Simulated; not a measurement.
# Monolayer MnIn2Se4: surface electronic structure

Aim: the bands that angle-resolved photoemission would see on monolayer MnIn2Se4, and the vacuum level. Spin–orbit coupling is left out of the bands unless a step names it.

Program: an electronic-structure code. Level of theory: DFT, LDA, plane-wave PAW, default files, scalar-relativistic. Results are calculated unless marked as measured.

Most raw output is cut from this account.

**1. Set-up**

It takes space group R3m (No. 160, trigonal). Conventional cell: a = 4.212 Å, b = 4.212 Å, c = 40.241 Å, α = 90.00°, β = 90.00°, γ = 120.00°. In has 4 Se at 2.62 to 2.67 Å nearest. Nearest to In lie 6 Se at 2.78 to 2.86 Å. Se has 4 In at 2.62 to 2.86 Å nearest. Nearest to Se lie 1 Mn at 2.59 Å and 3 In at 2.78 Å. Se has 3 In at 2.67 Å nearest. Se has 3 Mn at 2.52 Å nearest. Farther neighbours and most contacts between anions are not listed.

Structure file:

```cif
data_structure
_symmetry_space_group_name_H-M 'R3m:H'
_symmetry_Int_Tables_number 160
_cell_length_a 4.2120
_cell_length_b 4.2120
_cell_length_c 40.2406
_cell_angle_alpha 90.000
_cell_angle_beta 90.000
_cell_angle_gamma 120.000
_cell_volume 618.25
loop_
_atom_site_label
_atom_site_type_symbol
_atom_site_symmetry_multiplicity
_atom_site_Wyckoff_symbol
_atom_site_fract_x
_atom_site_fract_y
_atom_site_fract_z
_atom_site_occupancy
In1 In 3 a 0.00000 0.00000 0.23364 1
In2 In 3 a 0.00000 0.00000 0.00289 1
Se1 Se 3 a 0.00000 0.00000 0.29881 1
Se2 Se 3 a 0.66667 0.33333 0.03646 1
Se3 Se 3 a 0.66667 0.33333 0.20648 1
Se4 Se 3 a 0.00000 0.00000 0.11691 1
Mn1 Mn 3 a 0.66667 0.33333 0.10082 1
```

**2. The crystal that the slab is cut from**

The crystal itself, as given and without relaxation, is the reference for what the surface changes.

Contents of input.yaml:

```yaml
crystal:
  lattice:
    - [2.1059840219, 1.215890442, 13.4135484387]
    - [-2.1059840219, 1.215890442, 13.4135484387]
    - [0.0, -2.4317808839, 13.4135484387]
  atoms:
    - { symbol: In, position: [0.766359, 0.766359, 0.766359] }
    - { symbol: In, position: [0.997112, 0.997112, 0.997112] }
    - { symbol: Se, position: [0.701189, 0.701189, 0.701189] }
    - { symbol: Se, position: [0.296875, 0.296875, 0.296875] }
    - { symbol: Se, position: [0.126854, 0.126854, 0.126854] }
    - { symbol: Se, position: [0.883094, 0.883094, 0.883094] }
    - { symbol: Mn, position: [0.232517, 0.232517, 0.232517], spin: 4.0 }
magnetization:
  spin_polarized: true
kpoints:
  mp_grid: { grid: [12, 12, 12] }
scf:
  occupations: { method: fermi_dirac, width: 0.05 }
  n_extra_bands: 12
hamiltonian:
  xc: lda
  pseudopotentials: { kind: paw }
output:
  forces: true
  stress: true
  dos:
    projected: true
    de: 0.05
    e_range: [-30, 12]
    nscf_kmesh: { grid: [16, 16, 16] }
```

Run with:

```console
dft run input.yaml --threads 4 --pin off --max-ram 14336MiB --backend cpu --events-out ev --progress --plain --runs-dir out
```

The job ended after 9.1 min (4 threads of Arm Neoverse V1, shared host; peak memory 4.5 GiB; 36 min of CPU time).

Numbers from this step:

```
free energy                                    : -36290.4777 eV
energy at zero smearing                        : -36290.4727 eV
smearing term TS                               : 0.01000 eV
Fermi energy                                   : 6.670 eV
magnetization                                  : 4.734 μB
absolute magnetization                         : 4.755 μB
site moments                                   : 0.006661, 0.01244, 0.01943, 0.01831, 0.006346, 0.05921, 4.015 μB
symmetry operations                            : 6
pressure                                       : -4.443 GPa
zero of energy                                 : Fermi level
share of occupied states in no projected shell : 0.0044 of the occupied states in the window
DOS at the Fermi level                         : 1.058 states/eV/cell
```

The DOS has structure finer than the step of the table below, so its rows give means over 1 eV, whole bins alone (the curve runs from -17.2 to 4.88 eV). Peaks (eV: height): total -15.7: 14.5, -15.3: 40.6, -15.0: 55.5, -1.6: 11.8; Se 4p -3.6: 6.81, -3.2: 7.14, -2.2: 6.18, -1.6: 8.93; Mn 3d -2.9: 3.54, -2.6: 4.58, -2.2: 3.49, 1.0: 6.73; Se 4s -13.1: 5.13, -12.7: 6.18, -12.3: 6.04, -12.1: 4.59; In 5s -6.9: 2.66, -6.5: 3.19, 0.8: 1.49.

* holds the states left over by the projection beside any projected weight of its own. The DOS by E, zero at the Fermi level; means over each step; 7 of 9 lines; values in states/eV/cell:

```csv
E (eV),total,Se 4p,Mn 3d,Se 4s,In 5s,In 5p,Mn 4s
-16,3.56,0.0184,1.3e-5,0.285,0.00750,0.0368,9.6e-5
-15,16.4,0.0689,4.0e-4,0.199,0.00633,0.0228,0.00162
-14,1.42,0.0165,0.00109,0.984,0.156,0.155,0.00829
-13,4.78,0.0217,0.0111,3.57,0.0933,0.559,0.0669
-12,1.80,0.00459,0.0449,1.64,0.00107,0.00582,0.0897
-11,0,0,0,0,0,0,0
-10,0,0,0,0,0,0,0
-9,0,0,0,0,0,0,0
-8,0,0,0,0,0,0,0
-7,2.12,0.985,0.00485,0.0680,0.984,0.0588,0.00326
-6,1.44,0.667,0.00674,0.0911,0.630,0.0275,0.00474
-5,1.95,1.20,0.0470,0.0744,0.168,0.385,0.0564
-4,6.24,3.91,1.09,0.0498,0.0614,0.853,0.220
-3,8.03,5.04,1.97,0.0824,0.0601,0.713,0.0830
-2,6.64,4.68,1.54,0.0666,0.0332,0.194,0.0206
-1,1.86,1.13,0.559,0.0288,0.0374,0.0313,0.0220
0,2.15,0.999,0.421,0.0644,0.445,0.120,0.0124
1,5.31,1.35,2.41,0.104,0.934,0.271,0.0133
2,3.52,0.624,1.54,0.130,0.113,0.854,0.0375
3,2.97,0.511,0.101,0.189,0.0733,1.64,0.133
4,4.43,0.715,0.0364,0.168,0.0524,2.22,0.283
```

The spectra weight each projected shell by its atomic cross section (Dirac–Hartree–Slater) and angular factor, for linear light with the analyser at 54.7° from the polarisation. Broadening, on top of any smearing of the DOS itself: a Gaussian of 0.35 eV and a Lorentzian of 0.05 eV plus 0.08 times the binding energy (full widths), Fermi edge at 300 K. Curves are cut 10 eV under the photon energy, above any shell that the free atom's threshold puts out of reach, or at the lower edge of the window: 11.2 eV at 21.2 eV, 17.2 eV at 40.8 eV, 17.2 eV at 150 eV, 17.2 eV at 1486.7 eV and 17.2 eV at 5414.7 eV. Dipole terms alone, which is rough above 3 keV; no background, satellites or final-state effects.

Share of each shell in the spectrum's area (%), by photon energy:

```csv
shell,21.2 eV,40.8 eV,150 eV,1486.7 eV,5414.7 eV
In 5s,0.0,0.1,1.2,1.3,4.3
In 5p,1.9,0.2,0.5,0.9,1.9
In 4d,0.0,82.0,22.5,71.9,48.6
Se 4s,0.0,0.8,8.9,9.0,25.0
Se 4p,83.7,3.8,12.1,14.8,19.4
Mn 3d,14.2,13.0,54.6,1.8,0.4
```

Cross sections used, in Mb an electron:

```csv
shell,21.2 eV,40.8 eV,150 eV,1486.7 eV,5414.7 eV
In 5s,0.0079,0.041,0.016,5.0e-4,4.3e-5
In 5p,0.37,0.050,0.0050,2.4e-4,1.4e-5
In 4d,-,2.9,0.037,0.0031,5.7e-5
Se 4s,-,0.075,0.040,0.0011,8.1e-5
Se 4p,2.0,0.14,0.021,6.9e-4,2.4e-5
Mn 3d,1.2,1.7,0.32,2.8e-4,1.6e-6
```

At this lattice the functional leaves a pressure of -4.4 GPa, which narrows the bands against the functional's own equilibrium. At the Fermi level the DOS is 1.06 states/eV a cell, and on the broadened curves Se 4p holds 46 % of the total there.

**3. Relaxing the atoms**

System of this step: MnIn2Se4. The cell holds 7 atoms: 4 Se, 1 Mn and 2 In. Its edges and angles: a = 4.212 Å, b = 4.212 Å, c = 24.809 Å, α = 90.0°, β = 90.0°, γ = 120.0°. It derives from MnIn2Se4. How the cell was made: sheets cut from a layered crystal; 1 sheet. Regions: L1, 1 atom (1 Se); L2, 1 atom (1 Mn); L3, 1 atom (1 Se); mid, 2 atoms (1 In and 1 Se); rest, 2 atoms (1 In and 1 Se). Vacuum lies along c.

Levels and vacuum steps follow bond lengths, so the atoms are relaxed first. A dipole correction cancels the field between unlike faces. A dispersion term is on. Its parameters are those fitted for PBE, a rough choice beside LDA, which binds strongly by itself.

Contents of input.yaml:

```yaml
crystal:
  lattice:
    - [4.211968044, 0.0, 0.0]
    - [-2.105984022, 3.647671326, 0.0]
    - [0.0, 0.0, 24.8090597023]
  atoms:
    - { symbol: Se, position: [0.666666667, 0.333333333, 0.697691082] }
    - { symbol: Mn, position: [0.333333333, 0.666666667, 0.671593415], spin: 4.0 }
    - { symbol: Se, position: [0.333333333, 0.666666667, 0.56720383] }
    - { symbol: In, position: [0.666666667, 0.333333333, 0.512752275] }
    - { symbol: Se, position: [0.0, 0.0, 0.452072186] }
    - { symbol: In, position: [0.0, 0.0, 0.346365525] }
    - { symbol: Se, position: [0.666666667, 0.333333333, 0.302308918] }
magnetization:
  spin_polarized: true
kpoints:
  mp_grid: { grid: [12, 12, 1] }
scf:
  occupations: { method: fermi_dirac, width: 0.05 }
  n_extra_bands: 8
hamiltonian:
  xc: lda
  pseudopotentials: { kind: paw }
  dispersion: d3bj
output:
  forces: true
  write_potential: true
  volumetric_format: []
efield:
  axis: 3
  dipole_correction: true
relax:
  f_tol: 0.03
  max_steps: 45
```

It took 2.9 min on 4 threads; peak memory 1.2 GiB.

Step by step:

```csv
step,energy less that of the first step (eV),largest force component (eV/Å)
1,0.0000,0.5753
2,-0.1406,0.3237
3,-0.1924,0.1000
4,-0.1949,0.0757
5,-0.1948,0.0934
6,-0.1949,0.0757
7,-0.1948,0.0937
8,-0.1953,0.0012
```

Relaxation steps 5, 7 were tried and not accepted.

Forces are held to the 6 operations that the run works with; a distortion that breaks them can't arise in this run.

The atoms that moved most (Å):

```csv
atom,dx,dy,dz,length
Se1,0.000,0.000,-0.423,0.423
Se7,0.000,0.000,0.260,0.260
In6,0.000,0.000,0.200,0.200
Mn2,0.000,0.000,-0.169,0.169
Se5,0.000,0.000,0.112,0.112
In4,0.000,0.000,0.057,0.057
Se3,0.000,0.000,-0.037,0.037
```

This step gave:

```yaml
free_energy: -36292.3097 eV
energy_at_zero_smearing: -36292.3035 eV
smearing_term_ts: 0.01250 eV
fermi_energy: 1.344 eV
magnetization: 4.719 μB
absolute_magnetization: 4.734 μB
site_moments: 0.07923, 3.869, 0.03468, 0.02263, 0.02327, 0.007751, 0.01131 μB
work_function_upper_face: 5.532 eV
work_function_lower_face: 4.455 eV
```

The relaxation ends 28 meV an atom lower, with a largest force component of 0.0012 eV/Å.

**4. Layer-resolved bands, DOS and potential**

The main run: bands along the zone's path, the projected DOS and the planar potential.

Contents of input.yaml:

```yaml
crystal:
  lattice:
    - [4.211968044, 0.0, 0.0]
    - [-2.105984022, 3.647671326, 0.0]
    - [0.0, 0.0, 24.8090597023]
  atoms:
    - { symbol: Se, position: [0.6666666667, 0.3333333333, 0.6806363833] }
    - { symbol: Mn, position: [0.3333333333, 0.6666666667, 0.664786593], spin: 4.0 }
    - { symbol: Se, position: [0.3333333333, 0.6666666667, 0.5657020882] }
    - { symbol: In, position: [0.6666666667, 0.3333333333, 0.5150470926] }
    - { symbol: Se, position: [0.0, 0.0, 0.456593995] }
    - { symbol: In, position: [0.0, 0.0, 0.3544126476] }
    - { symbol: Se, position: [0.6666666667, 0.3333333333, 0.3128084314] }
magnetization:
  spin_polarized: true
kpoints:
  mp_grid: { grid: [12, 12, 1] }
scf:
  occupations: { method: fermi_dirac, width: 0.05 }
  n_extra_bands: 12
hamiltonian:
  xc: lda
  pseudopotentials: { kind: paw }
output:
  forces: true
  write_potential: true
  volumetric_format: []
  dos:
    projected: true
    de: 0.05
    e_range: [-30, 12]
    method: { smearing: { sigma: 0.15, scheme: gaussian } }
  eigenstates:
    kpoints:
      - [0.33333333, 0.33333333, 0.0]
      - [0.31666667, 0.31666667, 0.0]
      - [0.3, 0.3, 0.0]
      - [0.28333333, 0.28333333, 0.0]
      - [0.26666667, 0.26666667, 0.0]
      - [0.25, 0.25, 0.0]
      # [... 40 more points ...]
      - [0.36666667, 0.26666667, 0.0]
      - [0.35, 0.3, 0.0]
    e_range: [-8.0, 4.0]
    unfold:
      supercell_matrix: [[1, 0, 0], [0, 1, 0], [0, 0, 1]]
      layers:
        axis: 3
        edges: [0.151577, 0.387506, 0.43133, 0.562115, 0.615244, 0.841868]
efield:
  axis: 3
  dipole_correction: true
```

Wall time 2.1 min (4 threads); peak memory 1.6 GiB; 8.4 min of CPU time.

This step gave:

```yaml
free_energy: -36290.4014 eV
energy_at_zero_smearing: -36290.3951 eV
fermi_energy: 1.347 eV
site_moments: 0.07922, 3.869, 0.03468, 0.02263, 0.02327, 0.007751, 0.01131 μB
share_of_occupied_states_in_no_projected_shell: 0.0045 of the occupied states in the window
dos_at_the_fermi_level: 1.689 states/eV/cell
```

A(k,E), total, spin up over k along the path and E. Zero: Fermi level.

Values in eV⁻¹, 12 rows by 16 columns, each cell a mean:
```
0.1 0.8 1.4 2.4 2.6 2.9 2.6 2.8 2.8 1.8 1.4 1.4 1.5 1.0 1.1 0.2
0.9 1.0 0.8 1.1 1.8 1.8 1.1 1.3 1.9 1.4 1.0 0.9 0.6 0.9 1.0 1.0
1.9 2.0 1.9 1.5 1.1 1.0 1.1 1.1 0.9 0.7 0.4 0.3 0.6 0.7 1.6 2.0
0.1 0.2 0.4 0.8 1.8 2.4 2.9 2.7 2.3 1.9 1.8 2.0 2.0 1.6 0.4 0.1
1.9 1.4 1.3 1.8 2.3 1.9 1.3 1.7 2.1 2.1 1.9 2.0 2.0 1.4 1.5 2.0
1.2 1.9 2.3 2.4 1.7 2.0 3.0 2.4 1.3 1.9 2.3 2.2 2.0 2.1 1.6 1.2
3.7 4.3 4.1 3.6 3.8 4.8 6.3 5.6 4.7 4.0 3.7 3.5 3.7 3.9 4.1 3.8
3.5 3.8 3.6 3.8 4.0 3.7 1.8 2.8 4.1 4.0 4.3 4.4 4.2 3.5 3.4 3.5
3.2 3.0 3.3 3.5 3.1 2.2 2.7 2.4 2.5 3.1 2.4 2.2 2.4 3.1 3.5 3.3
1.7 1.5 0.8 0.7 1.1 0.9 0.6 0.7 1.1 1.0 0.8 1.1 1.1 1.1 1.2 1.6
0.2 0.8 1.1 1.0 0.9 1.0 1.0 1.0 1.0 0.8 1.1 0.9 0.9 0.8 0.4 0.2
1.9 1.4 1.0 0.6 0.2 0.1 0.1 0.1 0.1 0.4 0.9 1.1 1.2 1.4 1.7 1.9
```
Columns: k along the path (Å⁻¹) from 0 to 2.35; rows upwards: E (eV) from -7.7 to 3.7.

A(k,E), total, spin dn over k along the path and E. Zero: Fermi level.

Ten even steps from '0' (0.0 eV⁻¹) to '9' (8.8 eV⁻¹), each cell a mean:
```
001101223443334430011111111100
001133222147774222210000000000
210001346632223554221000012112
433232222221012222344333322234
444544431001210002333443445544
344444444433333344454444454443
222111122210001122222222222222
000000000112221110001111100000
000000000012111000000000000000
000001110000000000000000000000
112110011234444334333444321111
223444456556665432332233333422
432223323689998765333111122234
343432454330002344432334333443
222223123100000122255544432222
112223320000000001100012233211
443321000111111110122100001334
000000011000000002000011110000
000001100000000000110000000000
000110011111111111001211000000
333211100000000000121111112333
000000000000000000000011111000
```
Columns: k along the path (Å⁻¹) from 0 to 2.35; rows upwards: E (eV) from -7.7 to 3.7.

A(k,E), top over k along the path and E. Zero: Fermi level.

Ten even steps from '_' (0.0 eV⁻¹) to '@' (7.4 eV⁻¹), each cell a mean:
```
______________........::..::..........__........____________
________________....--========::..__________________________
__________....::====----------====--....____________________
::::::::::::::::::....______....::::----::::::::::::::::::::
----------::----..________________::--::--==------======----
--------======--====++**##**++====----==============::------
::::::....______..::----::::----::..____....__........::::::
__............--::....______......----::::::::::::......____
--::______......::..__________..::____....::..::..______::--
__..::--====--::__________________::::..__..::::::----....__
--------::::::::::::::::::--::::::::--======------::::------
----======----------::......::========================------
++++++++++========**##@@@@@@%%++==--======--========++++++++
++==--::::::--==--::::..__..::::==----......::::::::::--==++
----======--------::..______..::------======--::::----------
::::::::::::::--::----======----::::::::......::....::::::::
............______________________________....::............
____________________________________________________________
____________________________________________________________
____________________________________________________________
____________________________________________________________
____________________________________________________________
```
Columns: k along the path (Å⁻¹) from 0 to 2.35; rows upwards: E (eV) from -7.7 to 3.7.

A(k,E), middle over k along the path and E. Zero: Fermi level.

Values in eV⁻¹, 12 rows by 16 columns, each cell a mean:
```
0.0 0.3 0.5 1.7 1.5 1.4 1.5 1.5 1.4 1.0 1.0 1.0 1.1 0.9 0.5 0.1
0.5 0.4 0.4 0.5 1.4 1.5 0.4 0.9 1.7 1.0 0.7 0.5 0.4 0.5 0.4 0.4
1.5 1.4 1.2 0.9 0.8 0.8 1.3 1.1 0.6 0.5 0.4 0.5 0.5 0.4 1.1 1.5
0.1 0.2 0.5 0.7 0.8 0.9 0.8 0.9 0.8 1.0 1.1 1.1 1.1 1.1 0.5 0.2
0.2 0.2 0.2 0.2 0.4 0.6 0.7 0.6 0.5 0.3 0.3 0.3 0.4 0.2 0.2 0.2
0.4 0.4 0.5 0.7 1.0 1.6 2.0 1.9 1.4 1.4 1.3 1.3 1.2 0.8 0.4 0.4
1.4 1.6 2.0 2.4 2.5 3.2 4.0 3.7 2.7 1.8 1.3 1.0 1.0 1.3 1.6 1.4
1.2 1.5 1.3 1.1 1.8 1.4 0.3 0.8 1.8 1.9 2.0 2.0 1.9 1.3 1.3 1.2
1.6 1.4 1.8 1.9 0.9 0.3 0.5 0.4 0.4 1.0 0.9 0.7 0.9 1.5 1.6 1.6
1.1 1.0 0.4 0.5 0.7 0.4 0.2 0.3 0.6 0.8 0.6 1.0 1.1 1.1 1.0 1.1
0.2 0.9 1.0 0.8 0.7 0.7 0.7 0.7 0.7 0.7 0.9 1.0 0.9 0.8 0.5 0.2
1.6 0.9 0.7 0.4 0.1 0.1 0.1 0.1 0.1 0.2 0.7 0.7 0.8 0.9 1.3 1.7
```
Columns: k along the path (Å⁻¹) from 0 to 2.35; rows upwards: E (eV) from -7.7 to 3.7.

A(k,E), bottom over k along the path and E. Zero: Fermi level.

Ten even steps from '0' (0.0 eV⁻¹) to '9' (6.6 eV⁻¹), each cell a mean:
```
002310123442124430000000012200
001245322135553221100000000000
222111233200000122210000013222
110000000000000000012222210011
122233100000000000000000002321
000000331000000001222111221000
000000002210000132212222210000
000000000221012210000000000000
000000000012221000000000000000
000000000001110000000000000000
000000000000100000000000000000
001111111222122221100000000000
332111112459996542222222222233
222222355340004433443433332222
000014313200000132233344430000
012431220000000001000000024310
443210000121111100010000000244
000000011000000012000000000000
000001100000000000110000000000
000110001111111110001110000000
333222110000000000122211112333
000000000000000000000022221000
```
Columns: k along the path (Å⁻¹) from 0 to 2.35; rows upwards: E (eV) from -7.7 to 3.7.

Peaks of A(k,E) at the labelled points: for each region the eleven nearest the zero at most, each over 6 % of that point's highest, and the highest may be left out; weight and spread sum the levels within three half widths or 0.3 eV, so near peaks share levels. Peaks of the spectral function, the first 40 of 132 rows:

```csv
point,weight on,E (eV),A (1/eV),weight near the peak,rms spread of levels (eV)
K,total,-1.86,6.979,1,0
K,total,-1.56,6.764,2,0.15
K,total,-0.88,6.588,1,0
K,total,-0.5,6.557,1,0
K,total,0.34,6.577,1,0
K,total,0.76,6.681,2,0.137
K,total,1.02,6.935,2,0.137
K,total,1.4,8.477,4,0.078
K,total,1.56,15.72,5,0.104
K,total,1.7,9.009,5,0.151
K,total,1.94,7.142,2,0.114
K,top,-2.76,7.731,2.093,0.098
K,top,-2.18,6.694,1.192,0.028
K,top,-1.86,4.414,0.63,0
K,top,-1.56,5.496,1.458,0.148
K,top,-0.88,4.188,0.631,0
K,top,-0.5,6.185,0.956,0
K,top,0.34,6.238,0.962,0
K,top,0.76,5.168,1.406,0.136
K,top,1.02,4.232,1.406,0.136
K,top,1.52,7.071,1.704,0.063
K,top,1.94,5.087,0.901,0.082
K,middle,-2.24,3.321,0.523,0.015
K,middle,-1.86,1.316,0.189,0
K,middle,-1.56,0.797,0.302,0.145
K,middle,-0.88,1.312,0.203,0
K,middle,0.76,0.578,0.298,0.12
K,middle,1.02,1.514,0.298,0.12
K,middle,1.4,3.865,1.073,0.092
K,middle,1.58,3.028,1.271,0.12
K,middle,1.7,1.801,0.841,0.138
K,middle,1.94,1.085,0.343,0.112
K,middle,2.62,1.447,0.287,0.027
K,bottom,-5.02,4.513,1.844,0.134
K,bottom,-4.78,4.697,1.876,0.153
K,bottom,-4.6,2.669,1.12,0.093
K,bottom,-4.08,0.618,0.218,0.114
K,bottom,-3.88,0.867,0.227,0.128
K,bottom,-3.12,3.773,1.574,0.128
K,bottom,-2.88,5.671,1.849,0.161
```

[end of part 1 of 2]

[Logs are printed without paths, hosts, clocks, repeated set-up lines and the standing remarks that a program may print on its own settings, such as how far it seeks lower states.]

[Hosts, paths, dates, database ids (printed as entryN), source tags and the programs' standing remarks are cut or masked in the printed files.]

[Maps of the electrostatic potential energy from the program leave out the sawtooth potential of an applied field or a dipole correction, so their vacuum need not be flat; work functions include it.]
